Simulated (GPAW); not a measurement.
## Angle-resolved view of bilayer T-SnS2

How far below the vacuum do the levels of bilayer T-SnS2 lie, and where along the normal do they sit? Spin–orbit coupling is left out of the bands unless a step names it.

Main program and level: GPAW 26.7.0; DFT, PBEsol, PAW datasets of GPAW, plane waves, scalar-relativistic.

**1. The structure**

Symmetry: P6_3mc, No. 186, hexagonal system. Conventional cell: a = 3.676 Å, b = 3.676 Å, c = 12.339 Å, α = 90.00°, β = 90.00°, γ = 120.00°. Sn has 6 S at 2.58 Å nearest. Nearest to S lie 3 Sn at 2.58 Å. Nearest to S lie 3 Sn at 2.58 Å. Farther neighbours and most contacts between anions are not listed.

Structure file:

```xyz
6
Lattice="3.6758 0.0000 0.0000 -1.8379 3.1834 0.0000 0.0000 0.0000 12.3389" Properties=species:S:1:pos:R:3 pbc="T T T"
Sn    1.8379    1.0611    1.5425
Sn    0.0000    2.1223    7.7120
S     0.0000    0.0000    6.2508
S     0.0000    0.0000    0.0813
S     0.0000    2.1223    3.0034
S     1.8379    1.0611    9.1728
```

**2. The crystal that the slab is cut from**

The crystal itself, as given and without relaxation, is the reference for what the surface changes.

File run.py:

```python
import json
import numpy as np
from ase import Atoms
from ase.parallel import paropen
from gpaw import GPAW, PW, FermiDirac, Mixer, MixerDif, setup_paths

setup_paths.insert(0, '.')
atoms = Atoms(['Sn', 'Sn', 'S', 'S', 'S', 'S'],
              cell=[[3.675847, 0.0, 0.0], [-1.837923, 3.183377, 0.0], [0.0, 0.0, 12.338949]],
              scaled_positions=[[0.666667, 0.333333, 0.12501], [0.333333, 0.666667, 0.62501], [0.0, 0.0, 0.506588], [0.0, 0.0, 0.006588], [0.333333, 0.666667, 0.243404], [0.666667, 0.333333, 0.743404]],
              pbc=(True, True, True))
params = dict(mode=PW(420),
              xc='PBEsol',
              kpts={'size': (6, 6, 2), 'gamma': True},
              occupations=FermiDirac(0.02),
              nbands=-4,
              maxiter=200,
              txt='gs.txt')
atoms.calc = calc = GPAW(**params)
atoms.get_potential_energy()
ef = calc.get_fermi_level()
nk, ns = len(calc.get_ibz_k_points()), calc.get_number_of_spins()
out = dict(free=atoms.get_potential_energy(force_consistent=True), ef=ef, nel=calc.get_number_of_electrons(), cell=atoms.cell[:], frac=atoms.get_scaled_positions(wrap=False),
           eig=[[calc.get_eigenvalues(k, s) for k in range(nk)] for s in range(ns)], forces=atoms.get_forces(apply_constraint=False))
with paropen('out.json', 'w') as f:
    json.dump(out, f, default=lambda a: a.tolist())
```

Launch:

```sh
$ gpaw-setup -f PBEsol Sn > setup.log
$ gpaw-setup -f PBEsol S > setup.log
$ OMP_NUM_THREADS=1 mpirun -n 4 gpaw python run.py > run.log
```

Numbers of over 12 decimals in the logs are rounded to 6 here.

Output:

```text
__  _  _
 | _ |_)|_||  |
 |__||  | ||/\| - 26.7.0

units:  Angstrom and eV
cores:  4
OpenMP: True

Versions:

Paths:

Git-hashes:

OMP_NUM_THREADS: 1

Environment variables:
  GPAW_CPUPY:          False
  GPAW_DEBUG:          False
  GPAW_MPI_BACKEND:    cgpaw
  GPAW_MPI_OPTIONS:    None
  GPAW_NO_C_EXTENSION: False
  GPAW_NO_GPU_MPI:     False
  GPAW_TRACE:          False
  GPAW_USE_GPUS:       False

Input parameters:
  mode=PW(ecut=420.0),
  kpts=MonkhorstPack(size=(6, 6, 2), gamma=True),
  maxiter=200,
  nbands=-4,
  occupations=Occupations(name='fermi-dirac', width=0.02, fixmagmom=False),
  xc=XC(name='PBEsol')

Diagonalizing LCAO Hamiltonian
Converting LCAO to pw mode

            S

        Sn

       S

        S

            Sn

       S

Atoms  # Å, Bohr magnetons
|   | symbol |         x |        y |        z |    initial magnetic moments |
|---|--------|-----------|----------|----------|-----------------------------|
| 0 |     Sn |  1.837926 | 1.061125 | 1.542492 | ( 0.0000,  0.0000,  0.0000) |
| 1 |     Sn | -0.000002 | 2.122252 | 7.711967 | ( 0.0000,  0.0000,  0.0000) |
| 2 |      S |  0.000000 | 0.000000 | 6.250763 | ( 0.0000,  0.0000,  0.0000) |
| 3 |      S |  0.000000 | 0.000000 | 0.081289 | ( 0.0000,  0.0000,  0.0000) |
| 4 |      S | -0.000002 | 2.122252 | 3.003350 | ( 0.0000,  0.0000,  0.0000) |
| 5 |      S |  1.837926 | 1.061125 | 9.172824 | ( 0.0000,  0.0000,  0.0000) |

Unit cell  # Å
| periodic |         x |        y |         z |   lengths |     angles |
|----------|-----------|----------|-----------|-----------|------------|
|      yes |  3.675847 | 0.000000 |  0.000000 |  3.675847 |  90.000000 |
|      yes | -1.837923 | 3.183377 |  0.000000 |  3.675847 |  90.000000 |
|      yes |  0.000000 | 0.000000 | 12.338949 | 12.338949 | 119.999992 |

Number of symmetries: 1
Symmetry operations  # r_c * U_cc + t_c -> r_c
|   | kind |            matrix            |
|---|------|------------------------------|
| 0 |  E   |  1, 0, 0,  0, 1, 0,  0, 0, 1 |

BZ-sampling:
  Number of BZ points: 72
  Number of IBZ points: 40

  Monkhorst-Pack size: [6, 6, 2]
  Monkhorst-Pack shift: [0.083333, 0.083333, 0.25]

K-points  # in reciprocal-cell coordinates
|     |                                coordinates |     weight |
|-----|--------------------------------------------|------------|
|   0 | (  0.00000000,   0.00000000,   0.00000000) | 0.01388889 |
|   1 | (  0.00000000,   0.00000000,   0.50000000) | 0.01388889 |
|   2 | (  0.00000000,   0.16666667,   0.00000000) | 0.02777778 |
|   3 | (  0.00000000,   0.16666667,   0.50000000) | 0.02777778 |
|   4 | (  0.00000000,   0.33333333,   0.00000000) | 0.02777778 |
|   5 | (  0.00000000,   0.33333333,   0.50000000) | 0.02777778 |
|   6 | (  0.00000000,   0.50000000,   0.00000000) | 0.01388889 |
|   7 | (  0.00000000,   0.50000000,   0.50000000) | 0.01388889 |
|   8 | (  0.16666667,  -0.33333333,   0.00000000) | 0.02777778 |
|   9 | (  0.16666667,  -0.33333333,   0.50000000) | 0.02777778 |
| ... |                                            |            |
|  39 | (  0.50000000,   0.50000000,   0.50000000) | 0.01388889 |

Plane wave coefficients: 2848
Cutoff: 420.0 eV

Spin-components: 1 (collinear spins)
Bands:           30
Projectors:      32
Spin-degeneracy: 2
Datatype:        complex128

  Storage: CPU
  Wave functions: 54_470_400 bytes (13_617_600 per core)
  Projectors: 47_207_680 bytes (11_801_920 per core)

Parallelization:
  kpt:    4
  domain: 1
  band:   1

Density:
  Valence electrons: 52.0
  Components: 1
  Grid points: [18 18 60]
  Charge: 0.0  # |e|

Potential:
  Grid points: [18 18 60]

species:
  Sn:
    name:    Tin
    Z:       50.0
    valence: 14
    core:    36
    charge:  0.0  # [|e|]
    compensation charges:
      type: gauss
      rc: 0.38  # [Å]
      lmax: 2
    cutoffs:
      filter: 2.23  # [Å]
      core: 2.35  # [Å]
    projectors
    | kind |    occ | energy [eV] | rcut [Å] |
    |------|--------|-------------|----------|
    |   5s |  2.000 |     -10.584 |    1.201 |
    |   5p |  2.000 |      -3.711 |    1.270 |
    |   4d | 10.000 |     -25.798 |    1.185 |
    |    s |        |      16.628 |    1.201 |
    |    p |        |      23.501 |    1.270 |
    |    d |        |       1.413 |    1.185 |

    Using partial waves for Sn as LCAO basis

  S:
    name:    Sulfur
    Z:       16.0
    valence: 6
    core:    10
    charge:  0.0  # [|e|]
    compensation charges:
      type: gauss
      rc: 0.24  # [Å]
      lmax: 2
    cutoffs:
      filter: 1.77  # [Å]
      core: 1.66  # [Å]
    projectors
    | kind |    occ | energy [eV] | rcut [Å] |
    |------|--------|-------------|----------|
    |   3s |  2.000 |     -17.192 |    0.974 |
    |   3p |  4.000 |      -6.978 |    0.979 |
    |    s |        |      10.020 |    0.974 |
    |    p |        |      20.234 |    0.979 |
    |    d |        |       0.000 |    0.900 |

    Using partial waves for S as LCAO basis

Reference energy: -379232.604010  # eV

eigensolver:
  PPCG
  Converge bands: occupied
  niter=2

density mixing:
  MSR1-Mixer
  Pratt-step length: 0.05
  Maximum mixing coefficient: 0.75
  Old densities: 10
  SVD Regularization: 0.005
  Good broyden scale: 1.0
  Trust region scale: 1.0
  Backstep threshold: 4.0
  History deletion threshold: 6.0
  Fourier metric: weight=20.0, sigma=0.015

occupation numbers:
  Fermi-Dirac:
    width: 0.0200  # eV

poisson solver:
  ecut: 3360.0  # eV

xc functional:
  name: PBEsol with 2 nearest neighbor stencil

Initialization done in: 2.390 s

convergence criteria:
- Maximum [total energy] change in last 3 cyles: 0.0005 eV / valence electron
- Maximum integral of absolute [dens]ity change: 0.0001 electrons / valence electron
- Maximum integral of absolute [eigenst]ate change: 4e-08 eV^2 / valence electron
maximum number of iterations: 200

SCF iterations
|iter     |     time |      energy | eigst |  dens |
|---------|----------|-------------|-------|-------|
|iter:   1|       0s |  -29.571940 | +0.17 |       |
|iter:   2|       1s |  -29.422552 | -1.39 | -1.16 |
|iter:   3|       2s |  -28.806110 | -1.57 | -1.21 |
|iter:   4|       3s |  -28.723963 | -1.97 | -1.58 |
|iter:   5|       4s |  -28.716504 | -3.33 | -1.93 |
|iter:   6|       5s |  -28.715902c| -3.94 | -2.48 |
|iter:   7|       6s |  -28.715907c| -5.37 | -3.29 |
|iter:   8|       7s |  -28.715906c| -6.16 | -3.85 |
|iter:   9|       8s |  -28.715907c| -7.04 | -4.15c|
|iter:  10|       9s |  -28.715907c| -7.52c| -4.76c|

Converged in 10 steps
SCF loop duration: 9.837 s (0.984 s/step)
Energy contributions relative to reference atoms: (reference = -379232.604010)

Energy contributions:
  Kinetic:          37.392275
  Coulomb:         -34.849614
  Zero:              0.119823
  External:          0.000000
  Xc:              -31.378390
  Entropy:          -0.000000
  Spinorbit:         0.000000
  ----------------------------
  Free energy:     -28.715907
  Extrapolated:    -28.715907

dipole moment: (-11.801648, -20.441048, -37.802376)  # |e|*Ang

Fermi level: 4.606
Eigenvalues  # (at kpt = [0.000, 0.000, 0.000])
| band index |      eig [eV] | occ [0-2] |
|------------|---------------|-----------|
|          0 |       -16.935 |     2.000 |
|        ... |               |           |
|         18 |         3.173 |     2.000 |
|         19 |         3.236 |     2.000 |
|         20 |         3.236 |     2.000 |
|         21 |         3.566 |     2.000 |
|         22 |         3.566 |     2.000 |
|         23 |         3.640 |     2.000 |
|         24 |         3.640 |     2.000 |
|         25 |         3.728 |     2.000 |
|         26 |         5.698 |     0.000 |
|         27 |         6.676 |     0.000 |
|         28 |         7.353 |     0.000 |
|         29 |         7.437 |     0.000 |

Gap: 1.343 eV
Transition (v -> c):
  (s=0, k=14, n=25, [0.17, 0.17, 0.00]) -> (s=0, k=6, n=26, [0.00, 0.50, 0.00])
Direct/indirect transitions are different
Direct gap: 1.550 eV
Transition at: (s=0, k=6, n=25, [0.00, 0.50, 0.00])

Forces  # eV/Ang
|        x |        y |        z |
|----------|----------|----------|
| -0.00002 |  0.00001 |  0.00040 |  # Sn   0
|  0.00002 | -0.00001 |  0.00040 |  # Sn   1
| -0.00000 |  0.00000 | -0.01615 |  # S    2
|  0.00000 | -0.00000 | -0.01615 |  # S    3
|  0.00001 | -0.00001 |  0.01616 |  # S    4
| -0.00001 |  0.00001 |  0.01616 |  # S    5

Force computation time: 0.121  # s
```

The job ended after 14 s (4 MPI ranks of Intel Xeon 6975P-C (Granite Rapids), shared host; 56 s of CPU time).

This step gave:

```yaml
free_energy: -28.72 eV
fermi_energy: 4.606 eV
gap_on_the_k_mesh: 1.343 eV
```

At this level the gap is 1.34 eV on the k-mesh of the self-consistent run, which can miss the band edges.

(Part 1 of 5 ends here.)

[Logs are printed without paths, hosts, clocks, repeated set-up lines and the standing remarks that a program may print on its own settings, such as how far it seeks lower states.]

[Hosts, paths, dates, database ids (printed as entryN), source tags and the programs' standing remarks are cut or masked in the printed files.]

[Maps of the electrostatic potential energy from the unnamed code leave out the sawtooth potential of an applied field or a dipole correction, so their vacuum need not be flat; work functions include it.]
